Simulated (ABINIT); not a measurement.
Two runs on NaCoO2 (R-3m).

```xyz
4
Lattice="1.4407 0.8318 5.1467 -1.4407 0.8318 5.1467 0.0000 -1.6636 5.1467" Properties=species:S:1:pos:R:3 pbc="T T T"
Na    0.0000    0.0000    0.0000
Co    0.0000    0.0000    7.7200
O     0.0000    0.0000    3.5603
O     0.0000    0.0000   11.8796
```

The cell and positions are those that the Materials Project relaxed with its own functionals (PBE, PBE+U or r2SCAN), kept fixed.

The first (ABINIT, G0W0 on PBEsol, norm-conserving files, 4×4×4 mesh, 43 bands, screening to 114.3 eV, Godby-Needs plasmon pole) moved the gap on the mesh from 0.79 eV to 1.72 eV.

**Question.** What gap does the second give (ABINIT, G0W0 on PBEsol, norm-conserving files, 4×4×4 mesh, 79 bands, screening to 176.9 eV, Godby-Needs plasmon pole)?

1.69 eV, that is −0.03 eV from the first. More bands and a higher cutoff deepen the correlation part, unequally for the two edges.

In the G0W0 run levels were corrected at 2 k points alone, so a gap called «on the mesh» is the least over those, and an edge elsewhere would be missed.

The 4×4×4 mesh is coarse for this cell, which bears on the long-range parts of exchange and screening.

Measured cost of this study's runs, whether or not they are used above (ABINIT, PBEsol, NaCoO2, 4 atoms, cutoff 42 Ha), all on 4 MPI ranks of AMD EPYC 9R45 (Zen 5), shared host:

| run | k-mesh | bands | screening cutoff | frequencies | wall time |
| --- | --- | --- | --- | --- | --- |
| SCF | 8×8×8 | – | – | – | 65 s |
| states at fixed density | 4×4×4 | 85 | – | – | 22 s |
| screening | 4×4×4 | 43 | 4.2 Ha | plasmon pole | 26 s |
| G0W0 self-energy | 4×4×4 | 43 | 4.2 Ha | plasmon pole | 5.5 s |
| screening | 4×4×4 | 79 | 6.5 Ha | plasmon pole | 66 s |
| G0W0 self-energy | 4×4×4 | 79 | 6.5 Ha | plasmon pole | 10 s |

Each time is that of one step. Some steps read the files of earlier runs, which need not all be listed here.

[Paths, hosts, dates, memory and timing lines, banners, echoed tables and standing remarks are left out of the program output.]

[Logs are printed without paths, hosts, clocks, repeated set-up lines and the standing remarks that a program may print on its own settings, such as how far it seeks lower states.]

[Runs of the session that timed out or met a known fault of the program may be left out.]

[Hosts, paths, dates, database ids (printed as entryN), source tags and the programs' standing remarks are cut or masked in the printed files.]

[G0W0 gaps are taken among the corrected bands and points alone; a level outside them can change the order at an edge.]

[Where the unnamed code stands beside ABINIT at settings called matched, ABINIT's density can come from a denser mesh and the files from another edition; pairs whose starting gaps differed by over 0.03 eV were left out, so agreement reads better than it is.]
